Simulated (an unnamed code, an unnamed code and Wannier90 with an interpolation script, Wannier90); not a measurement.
# CaF2 (Fluorite): quasiparticle bands by Wannier interpolation, part 2 of 3

Wanted: quasiparticle gap and band widths of CaF2 (Fluorite) over the whole zone.

unnamed code; LDA, Wannier functions and G0W0, plane waves, PAW. Known limits of the many-body steps: not at the basis limit.

So far. Step 2 (LDA bands): The gap is indirect, with the least direct gap 0.26 eV higher.

## Step 4: Wannier functions by Wannier90 (Ca:4s F:2p) on 16×16×16

Localised functions give a small Hamiltonian that interpolates between mesh points at no cost.

This step: maximally localised Wannier functions from the overlaps of LDA states (plane waves, PAW).

w.win

```
num_iter = 1200
conv_tol = 1.0e-8
conv_window = 5
dis_num_iter = 4000
dis_conv_tol = 1.0e-8
dis_mix_ratio = 0.7
write_hr = true
use_ws_distance = false
num_print_cycles = 50
! dft wannier90 interface
! projections by site (counted from 0) and shell: 0 4S, 1 2P, 2 2P
! states of the run's bands (counted from 1): 1-21
num_bands = 21
num_wann  = 7
dis_win_min = -0.05
dis_win_max = 19.81
dis_froz_min = -0.05
dis_froz_max = 10.32
guiding_centres = true

begin unit_cell_cart
Ang
                      0.0                    2.731                    2.731
                    2.731                      0.0                    2.731
                    2.731                    2.731                      0.0
end unit_cell_cart

begin atoms_frac
Ca                       0.0                      0.0                      0.0
F                       0.25                     0.25                     0.25
F                       0.75                     0.75                     0.75
end atoms_frac

mp_grid = 16 16 16

[... the mesh's points ...]
```

Run with:

```console
OMP_NUM_THREADS=1 mpirun -n 8 wannier90.x w > wannier90.x.log
```

Numbers of over 12 decimals in the logs are rounded to 6 here.

Output:

```text
TEM
                                    ------

                              Lattice Vectors (Ang)
                    a_1     0.000000   2.731000   2.731000
                    a_2     2.731000   0.000000   2.731000
                    a_3     2.731000   2.731000   0.000000

                   Unit Cell Volume:      40.73757  (Ang^3)

                        Reciprocal-Space Vectors (Ang^-1)
                    b_1    -1.150345   1.150345   1.150345
                    b_2     1.150345  -1.150345   1.150345
                    b_3     1.150345   1.150345  -1.150345

 *----------------------------------------------------------------------------*
 |   Site       Fractional Coordinate          Cartesian Coordinate (Ang)     |
 +----------------------------------------------------------------------------+
 | ca   1   0.00000   0.00000   0.00000   |    0.00000   0.00000   0.00000    |
 | f    1   0.25000   0.25000   0.25000   |    1.36550   1.36550   1.36550    |
 | f    2   0.75000   0.75000   0.75000   |    4.09650   4.09650   4.09650    |
 *----------------------------------------------------------------------------*
                                ------------
                                K-POINT GRID
                                ------------

             Grid size = 16 x 16 x 16      Total points = 4096

 *---------------------------------- MAIN ------------------------------------*
 |  Number of Wannier Functions               :                 7             |
 |  Number of Objective Wannier Functions     :                 7             |
 |  Number of input Bloch states              :                21             |
 |  Output verbosity (1=low, 5=high)          :                 1             |
 |  Timing Level (1=low, 5=high)              :                 1             |
 |  Optimisation (0=memory, 3=speed)          :                 3             |
 |  Length Unit                               :               Ang             |
 |  Post-processing setup (write *.nnkp)      :                 F             |
 |  Using Gamma-only branch of algorithms     :                 F             |
 *----------------------------------------------------------------------------*
 *------------------------------- WANNIERISE ---------------------------------*
 |  Total number of iterations                :              1200             |
 |  Number of CG steps before reset           :                 5             |
 |  Trial step length for line search         :             2.000             |
 |  Convergence tolerence                     :         0.100E-07             |
 |  Convergence window                        :                 5             |
 |  Iterations between writing output         :                50             |
 |  Iterations between backing up to disk     :               100             |
 |  Write r^2_nm to file                      :                 F             |
 |  Write xyz WF centres to file              :                 F             |
 |  Write on-site energies <0n|H|0n> to file  :                 F             |
 |  Use guiding centre to control phases      :                 T             |
 |  Use phases for initial projections        :                 F             |
 |  Iterations before starting guiding centres:                 0             |
 |  Iterations between using guiding centres  :                 1             |
 *----------------------------------------------------------------------------*
 *------------------------------- DISENTANGLE --------------------------------*
 |  Using band disentanglement                :                 T             |
 |  Total number of iterations                :              4000             |
 |  Mixing ratio                              :             0.700             |
 |  Convergence tolerence                     :         1.000E-08             |
 |  Convergence window                        :                 3             |
 *----------------------------------------------------------------------------*
 *-------------------------------- PLOTTING ----------------------------------*
 |  Plotting Hamiltonian in WF basis          :                 T             |
 *----------------------------------------------------------------------------*

 *---------------------------------- K-MESH ----------------------------------*
 +----------------------------------------------------------------------------+
 |                    Distance to Nearest-Neighbour Shells                    |
 |                    ------------------------------------                    |
 |          Shell             Distance (Ang^-1)          Multiplicity         |
 |          -----             -----------------          ------------         |
 |             1                   0.124529                      8            |
 |             2                   0.143793                      6            |
 |             3                   0.203354                     12            |
 |             4                   0.238454                     24            |
 |             5                   0.249057                      8            |
 |             6                   0.287586                      6            |
 |             7                   0.313390                     24            |
[...]
|                   Outer:   -0.05000  to   19.81000  (eV)                   |
 |                   Inner:   -0.05000  to   10.32000  (eV)                   |
 +----------------------------------------------------------------------------+
   Number of target bands to extract:    7

                   Unitarised projection of Wannier functions
                   ------------------------------------------
   A_mn = <psi_m|g_n> --> S = A.A^+ --> U = S^-1/2.A
   In dis_project... done
   Using an inner window (linner = T)
   In dis_proj_froz... done

                   Extraction of optimally-connected subspace
                   ------------------------------------------
 +---------------------------------------------------------------------+<-- DIS
 |  Iter     Omega_I(i-1)      Omega_I(i)      Delta (frac.)           |<-- DIS
 +---------------------------------------------------------------------+<-- DIS
       1       9.48605002       9.27357453       2.291E-02              <-- DIS
       2       9.31640955       9.17650255       1.525E-02              <-- DIS
       3       9.20592431       9.10923511       1.061E-02              <-- DIS
      50       8.55179228       8.54953087       2.645E-04              <-- DIS
     100       8.51982523       8.51963471       2.236E-05              <-- DIS
     150       8.51709956       8.51707314       3.102E-06              <-- DIS
     200       8.51674124       8.51673632       5.777E-07              <-- DIS
     250       8.51667873       8.51667775       1.150E-07              <-- DIS
     300       8.51666628       8.51666612       1.927E-08              <-- DIS

             <<<      Delta < 1.000E-08  over  3 iterations     >>>
             <<< Disentanglement convergence criteria satisfied >>>

        Final Omega_I     8.51666484 (Ang^2)

 +----------------------------------------------------------------------------+

 Writing checkpoint file w.chk... done

 *------------------------------- WANNIERISE ---------------------------------*
 +--------------------------------------------------------------------+<-- CONV
 | Iter  Delta Spread     RMS Gradient      Spread (Ang^2)            |<-- CONV
 +--------------------------------------------------------------------+<-- CONV

 ------------------------------------------------------------------------------
 Initial State
  WF centre and spread    1  ( -0.000000,  0.000000,  0.000000 )     4.50184018
  WF centre and spread    2  (  1.365500,  1.365500,  1.365500 )     0.71580812
  WF centre and spread    3  (  1.365500,  1.365500,  1.365500 )     0.71580812
  WF centre and spread    4  (  1.365500,  1.365500,  1.365500 )     0.71580812
  WF centre and spread    5  (  4.096500,  4.096500,  4.096500 )     0.71580812
  WF centre and spread    6  (  4.096500,  4.096500,  4.096500 )     0.71580812
  WF centre and spread    7  (  4.096500,  4.096500,  4.096500 )     0.71580812
  Sum of centres and spreads ( 16.386000, 16.386000, 16.386000 )     8.79668887

      0     0.880E+01     0.0000000000        8.7966888669       9.28  <-- CONV
        O_D=      0.0014823 O_OD=      0.2785417 O_TOT=      8.7966889 <-- SPRD
 ------------------------------------------------------------------------------
 Cycle:      1
  WF centre and spread    1  ( -0.000000,  0.000000,  0.000000 )     4.50368604
  WF centre and spread    2  (  1.365500,  1.365500,  1.365500 )     0.71174821
  WF centre and spread    3  (  1.365500,  1.365500,  1.365500 )     0.71174821
[...]
Sum of centres and spreads ( 16.386000, 16.386000, 16.386000 )     8.77417530

      1    -0.225E-01     0.0455779679        8.7741753016       9.33  <-- CONV
        O_D=      0.0014939 O_OD=      0.2560166 O_TOT=      8.7741753 <-- SPRD
 Delta: O_D=  0.1154598E-04 O_OD= -0.2252511E-01 O_TOT= -0.2251357E-01 <-- DLTA
 ------------------------------------------------------------------------------
 Cycle:     50
[...]
Sum of centres and spreads ( 16.386000, 16.386000, 16.386000 )     8.69666006

     50    -0.159E-05     0.0005728898        8.6966600557      11.32  <-- CONV
        O_D=      0.0013060 O_OD=      0.1786893 O_TOT=      8.6966601 <-- SPRD
 Delta: O_D= -0.1263796E-07 O_OD= -0.1580541E-05 O_TOT= -0.1593179E-05 <-- DLTA
 ------------------------------------------------------------------------------

             <<<     Delta < 1.000E-08  over  5 iterations     >>>
             <<< Wannierisation convergence criteria satisfied >>>

 Final State
[...]
WF centre and spread    3  (  1.365500,  1.365500,  1.365500 )     0.68616375
  WF centre and spread    4  (  1.365500,  1.365500,  1.365500 )     0.68616375
  WF centre and spread    5  (  4.096500,  4.096500,  4.096500 )     0.68616375
  WF centre and spread    6  (  4.096500,  4.096500,  4.096500 )     0.68616375
  WF centre and spread    7  (  4.096500,  4.096500,  4.096500 )     0.68616375
  Sum of centres and spreads ( 16.386000, 16.386000, 16.386000 )     8.69665296

         Spreads (Ang^2)       Omega I      =     8.516664844
        ================       Omega D      =     0.001302862
                               Omega OD     =     0.178685257
    Final Spread (Ang^2)       Omega Total  =     8.696652962
 ------------------------------------------------------------------------------

 Writing checkpoint file w.chk... done

 *---------------------------------------------------------------------------*
 |                               PLOTTING                                    |
 *---------------------------------------------------------------------------*

 All done: wannier90 exiting
```

Hardware: 8 MPI ranks of Arm Neoverse V2, shared host.

This step gave:

| Item | Value |
| --- | --- |
| gauge-invariant spread | 8.517 Å² |
| diagonal spread | 0.001303 Å² |
| off-diagonal spread | 0.1787 Å² |
| total spread | 8.697 Å² |
| disentanglement steps | 317 |
| r.m.s. interpolation error | 0.001533 eV |
| r.m.s. error near the gap | 0.001711 eV |

Near the gap the model misses directly solved bands by 1.7 meV r.m.s. and by 28 meV at most in the window tested. This tests the starting bands, not the corrections carried with them.

Wannier functions, by row:

```
function  x (Å)  y (Å)  z (Å)  spread (Å²)  nearest atom  distance (Å)
       1      0      0      0         4.58           Ca1             0
       2  1.366  1.366  1.366        0.686            F2             0
       3  1.366  1.366  1.366        0.686            F2             0
       4  1.366  1.366  1.366        0.686            F2             0
       5  4.096  4.096  4.096        0.686            F3             0
       6  4.096  4.096  4.096        0.686            F3             0
       7  4.096  4.096  4.096        0.686            F3             0
```

Frozen up to 7.43 eV; above it the model need not follow the bands. Electronic bands along the path, in eV, zero at the valence-band top:

```
    point  band 9  band 10  band 11  band 12  band 13
        Γ   -2.16    -0.26    -0.26    -0.26     6.93
  halfway   -1.67    -1.17    -0.26    -0.26     9.36
        X   -1.68    -0.37    -0.37     0.00    14.38
  halfway   -1.64    -0.45    -0.39    -0.02    14.72
        U   -1.54    -0.66    -0.45    -0.10    14.69
jump to K   -1.54    -0.66    -0.45    -0.10    14.69
  halfway   -1.38    -1.22    -0.83    -0.23    10.17
        Γ   -2.16    -0.26    -0.26    -0.26     6.93
  halfway   -1.72    -0.84    -0.52    -0.52     9.31
        L   -1.33    -1.27    -0.85    -0.85    12.72
  halfway   -1.31    -0.99    -0.51    -0.44    13.41
        W   -1.06    -1.06    -0.29    -0.09    15.12
  halfway   -1.51    -0.58    -0.34    -0.04    14.87
        X   -1.68    -0.37    -0.37     0.00    14.38
```

The same for Kohn-Sham, solved directly:

```
point  band 9  band 10  band 11  band 12  band 13
    Γ   -2.16    -0.26    -0.26    -0.26     6.93
    X   -1.68    -0.37    -0.37     0.00     7.88
    U   -1.54    -0.66    -0.45    -0.10     8.15
    K   -1.54    -0.66    -0.45    -0.10     8.15
    Γ   -2.16    -0.26    -0.26    -0.26     6.93
    L   -1.33    -1.27    -0.85    -0.85     9.27
    W   -1.06    -1.06    -0.29    -0.09     8.22
    X   -1.68    -0.37    -0.37     0.00     7.88
```

The first set of electronic bands as a text plot (rows in eV, shown from -2.8 to 12.9 only):

```
   12.6 |         ++         ++                 ++++
   11.9 |                                      +
   11.3 |        +             +              +
   10.6 |
   10.0 |       +               +            +
    9.3 |      +                 +          +
    8.7 |    ++                            +
    8.0 |   +                     ++
    7.4 |  +                        ++   ++
    6.7 |++                           +++
    6.0 |
    5.4 |
    4.7 |
    4.1 |
    3.4 |
    2.8 |
    2.1 |
    1.5 |
    0.8 |
    0.2 |           ********                             ********
   -0.5 |***************************************  ***************
   -1.2 |   *****          *******          ******************
   -1.8 | ****************************   ****************   *****
   -2.5 |**      ************        ****               *********
         Γ           X  U|K            Γ         L        W     X
```

## Step 5: G0W0 at every point of the mesh: 8×8×8 mesh, 187 empty bands, screening to 160 eV

G0W0 replaces the xc potential by the self-energy, built once from these orbitals. Only a window of levels is corrected, while the sums run over the empty bands that the input names.

This step: G0W0 on LDA, plane waves, PAW.

input.yaml

```yaml
crystal:
  lattice:
    - [0.0, 2.731, 2.731]
    - [2.731, 0.0, 2.731]
    - [2.731, 2.731, 0.0]
  atoms:
    - { symbol: Ca, position: [0.0, 0.0, 0.0] }
    - { symbol: F, position: [0.25, 0.25, 0.25] }
    - { symbol: F, position: [0.75, 0.75, 0.75] }
kpoints:
  mp_grid: { grid: [8, 8, 8] }
hamiltonian:
  xc: lda
scf:
  occupations: { method: fixed }
gw:
  n_empty_bands: 187
  ecut_chi: 160.0
  qp_bands: [v6, c1]
  screening: { model: contour_deformation }
```

Run with:

```console
dft run input.yaml --threads 12 --pin off --max-ram 22118MiB --backend cpu --events-out ev --progress --plain --runs-dir out
```

Output:

```text
[...]
Crystal: 3 atoms, lattice volume = 40.738 Å³
Basis set: ecut = 420 eV, 821 PW (Γ)
Bands: 16, of which v1, the nominal top of the filled ones, is band 12 counted from 1 (11 counted from 0)
Symmetry: 48 space group operations
[...]
k-points: 29 of 512
[...]
SCF iter   1: F=—  HF=-3366.626171 eV  |F-HF|=—  |Δ(HF+E_count)|=         —  Δρ=1.95e-2  dr2=1.12e-1  ethr=1.77e-3  ⟨swp⟩=4.3  Hψ=2318  notcnv=0  defer=23
[...]
SCF iter   6: F=-3366.591874 eV  HF=-3366.591874 eV  |F-HF|=2.63e-9  |Δ(HF+E_count)|=   7.57e-9  Δρ=3.25e-6  dr2=3.08e-9  ethr=4.17e-10  ⟨swp⟩=4.2  Hψ=1857  notcnv=0
SCF 1 converged in 6 iterations: F = -3366.591874 eV  dr2 = 3.08e-9
[...]
G₀W₀ screening: q 1/29
[... further progress lines ...]
SCF converged after 6 iterations
Free energy (F): -3366.591874 eV
[...]
Internal energy: -3366.591874 eV  (E = F + TS)
E sigma→0 (E₀):  -3366.591874 eV
Fermi energy:    2.890515 eV
[...]
--- Band table (eV; the first three rows and the last of 29) ---
  k-point 0: bands = [... 8 lower, 0.7286, 2.6314, 2.6314, 2.6314, 9.8157, 11.9369, 11.9369, 14.0858]
  k-point 1: bands = [... 8 lower, 0.8607, 2.4405, 2.5569, 2.5569, 10.2203, 11.9698, 11.9698, 13.9332]
  k-point 2: bands = [... 8 lower, 1.1702, 2.0463, 2.3696, 2.3696, 11.1386, 12.0487, 12.0487, 13.6742]
  k-point 28: bands = [... 8 lower, 1.8264, 1.8264, 2.6045, 2.7987, 11.1072, 12.5447, 12.7423, 12.7423]
--- G₀W₀: contour deformation, 6 samples at zero and on the imaginary axis and 3 off it, 512 q-points, 187 empty bands' worth ---
  eigenvalues of the whole cell's RPA ε∞ on this k-mesh (on a slab, of 1 + 4πα/V) = 2.2543, 2.2543, 2.2543; static W/v taken at q = 0 is 0.443603
  bands read: the sum over 199 bands ends inside a degenerate multiplet in 4 slots, whose members it reads at an even weight; the widest, k=1: bands 199 to 200 (counted from 1) at 1/2 each
    ik  band        ε_KS         Σx   Σc(E_QP)       V_xc       Z   E_QP_lin       E_QP  E_QP is
     0     7      0.7286   -28.8729     5.5068   -21.2144  0.7781    -1.4869    -1.4231  root
     0     8      0.7286   -28.8729     5.5068   -21.2144  0.7781    -1.4869    -1.4231  root
     0     9      0.7286   -28.8729     5.5068   -21.2144  0.7781    -1.4869    -1.4231  root
     0    10      2.6314   -31.5391     5.5133   -23.9872  0.7876     0.5480     0.5928  root
     0    11      2.6314   -31.5391     5.5133   -23.9872  0.7876     0.5480     0.5928  root
     0    12      2.6314   -31.5391     5.5133   -23.9872  0.7876     0.5480     0.5928  root
     0    13      9.8157    -6.1553    -3.4434   -11.1301  0.8803    11.3590    11.3470  root
     1     7      0.8013   -28.9548     5.5020   -21.3020  0.7787    -1.4126    -1.3495  root
     1     8      0.8013   -28.9548     5.5020   -21.3020  0.7787    -1.4126    -1.3495  root
     1     9      0.8607   -29.0487     5.4978   -21.3974  0.7793    -1.3554    -1.2928  root
     1    10      2.4405   -31.0375     5.4565   -23.5317  0.7878     0.3452     0.3913  root
     1    11      2.5569   -31.3976     5.5024   -23.8518  0.7875     0.4680     0.5134  root
     1    12      2.5569   -31.3976     5.5024   -23.8518  0.7875     0.4680     0.5134  root
     1    13     10.2203    -6.6106    -3.4061   -11.5800  0.8772    11.7964    11.7836  root
[...]
28     9      1.8264   -30.4627     5.5016   -22.8443  0.7847    -0.3441    -0.2904  root
    28    10      1.8264   -30.4627     5.5016   -22.8443  0.7847    -0.3441    -0.2904  root
    28    11      2.6045   -31.3720     5.4800   -23.8890  0.7871     0.5579     0.6015  root
    28    12      2.7987   -31.8382     5.5495   -24.2731  0.7874     0.7400     0.7831  root
    28    13     11.1072    -8.1919    -3.9460   -14.7133  0.8560    13.7318    13.6826  root
```

Elapsed: 3.3 min, on 12 threads; peak memory 0.94 GiB; 31 min of CPU time.

Numbers from this step:

* bands summed: 199
* RPA ε∞ on this mesh (eigenvalues): 2.254, 2.254, 2.254
* plane waves in the screening matrix: 169
* q-points in the mesh: 512
* G0W0 gap on the mesh: 10.46 eV
* k of the valence top: 0, -0.5, -0.5
* k of the conduction bottom: 0, 0, 0
* starting gap on the mesh: 6.925 eV
* Z at the valence top: 0.7876
* Z at the conduction bottom: 0.8803
* least direct G0W0 gap on the computed points: 10.75 eV

The gap on the mesh goes from 6.93 eV to 10.46 eV, a correction of +3.54 eV. Between the two edge states, bare exchange in place of the xc potential would open the gap by 12.53 eV, and correlation takes back 8.99 eV.

[end of part 2 of 3]

[Paths, hosts, dates, memory and timing lines, banners, echoed tables and standing remarks are left out of the program output.]

[Logs are printed without paths, hosts, clocks, repeated set-up lines and the standing remarks that a program may print on its own settings, such as how far it seeks lower states.]

[Runs of the session that timed out or met a known fault of the program may be left out.]

[Hosts, paths, dates, database ids (printed as entryN), source tags and the programs' standing remarks are cut or masked in the printed files.]
